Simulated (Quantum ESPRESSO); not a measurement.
# Calculated records

```
! title: TiS2 (P-3m1): tuning a phonon run for speed
! method: DFT LDA, scalar-relativistic, plane waves, GBRV ultrasoft pseudopotentials
! program: Quantum ESPRESSO 7.5
! settings of one run: cutoff 40 Ry, 12×12×6 k-mesh, Marzari-Vanderbilt occupations, smearing width 0.02 Ry, response threshold 1.00e-18, q point (0, 0, 0), ranks 32, pools 32
! notes: The database entry behind the starting cell is an old determination (1949). These are harmonic frequencies at zero temperature: anharmonic shifts and linewidths and thermal expansion are left out. In a metal the frequencies hang on the k mesh and the smearing, most of all near Kohn anomalies.
! space group after relaxation: P-3m1
! volume per atom: 17.3 Å³
! highest optical zone-centre mode (no LO-TO term): 388.9 cm⁻¹
! lowest optical zone-centre mode: 200.8 cm⁻¹
! fastest layout: 32 ranks in 16 pools, 99 s
CELL_PARAMETERS angstrom
3.31433 0.00000 0.00000
-1.65716 2.87029 0.00000
0.00000 0.00000 5.44265
ATOMIC_POSITIONS crystal
Ti 0.00000 0.00000 0.00000
S 0.33333 0.66667 0.26135
S 0.66667 0.33333 0.73865
```

Measured cost of this study's runs, whether or not they are used above (LDA, TiS2, 3 atoms):

| program | run | k-mesh | cutoff | hardware | runs | wall time |
| --- | --- | --- | --- | --- | --- | --- |
| Quantum ESPRESSO's pw.x | SCF | 6×6×4 | 40 Ry | 32 MPI ranks of Arm Neoverse N1, host not shared | 1 | 2.4 s |
| Quantum ESPRESSO's pw.x | cell relaxation | 12×12×6 | 48 Ry | 32 MPI ranks of Arm Neoverse N1, host not shared | 1 | 79 s |
| Quantum ESPRESSO's pw.x | SCF | 12×12×6 | 40 Ry | 32 MPI ranks of Arm Neoverse N1, host not shared | 12 | 5.6 to 21 s each |
| Quantum ESPRESSO's ph.x | phonons by linear response | 12×12×6 | 40 Ry | 32 MPI ranks of Arm Neoverse N1, host not shared | 7 | 99 s to 5.4 min each |
| Quantum ESPRESSO's pw.x | SCF | 12×12×6 | 40 Ry | 16 MPI ranks of Arm Neoverse N1, host not shared | 2 | 10 to 19 s each |
| Quantum ESPRESSO's ph.x | phonons by linear response | 12×12×6 | 40 Ry | 16 MPI ranks of Arm Neoverse N1, host not shared | 2 | 3 to 4.5 min each |
| Quantum ESPRESSO's pw.x | SCF | 12×12×6 | 40 Ry | 8 MPI ranks of Arm Neoverse N1, host not shared | 2 | 17 to 25 s each |
| Quantum ESPRESSO's ph.x | phonons by linear response | 12×12×6 | 40 Ry | 8 MPI ranks of Arm Neoverse N1, host not shared | 2 | 4.9 to 6 min each |
| Quantum ESPRESSO's pw.x | SCF | 12×12×6 | 40 Ry | 4 MPI ranks of Arm Neoverse N1, host not shared | 2 | 33 to 37 s each |
| Quantum ESPRESSO's ph.x | phonons by linear response | 12×12×6 | 40 Ry | 4 MPI ranks of Arm Neoverse N1, host not shared | 2 | 8.7 to 10 min each |
| Quantum ESPRESSO's pw.x | SCF | 12×12×6 | 40 Ry | 2 MPI ranks of Arm Neoverse N1, host not shared | 2 | 61 to 64 s each |
| Quantum ESPRESSO's pw.x | SCF | 12×12×6 | 40 Ry | 1 thread of Arm Neoverse N1, host not shared | 1 | 1.9 min |

Each time is that of one step. Some steps read the files of earlier runs, which need not all be listed here.

[Host names and launcher messages were left out of these logs when they were recorded.]

[Logs are printed without paths, hosts, clocks, repeated set-up lines and the standing remarks that a program may print on its own settings, such as how far it seeks lower states.]

[Hosts, paths, dates, database ids (printed as entryN), source tags and the programs' standing remarks are cut or masked in the printed files.]
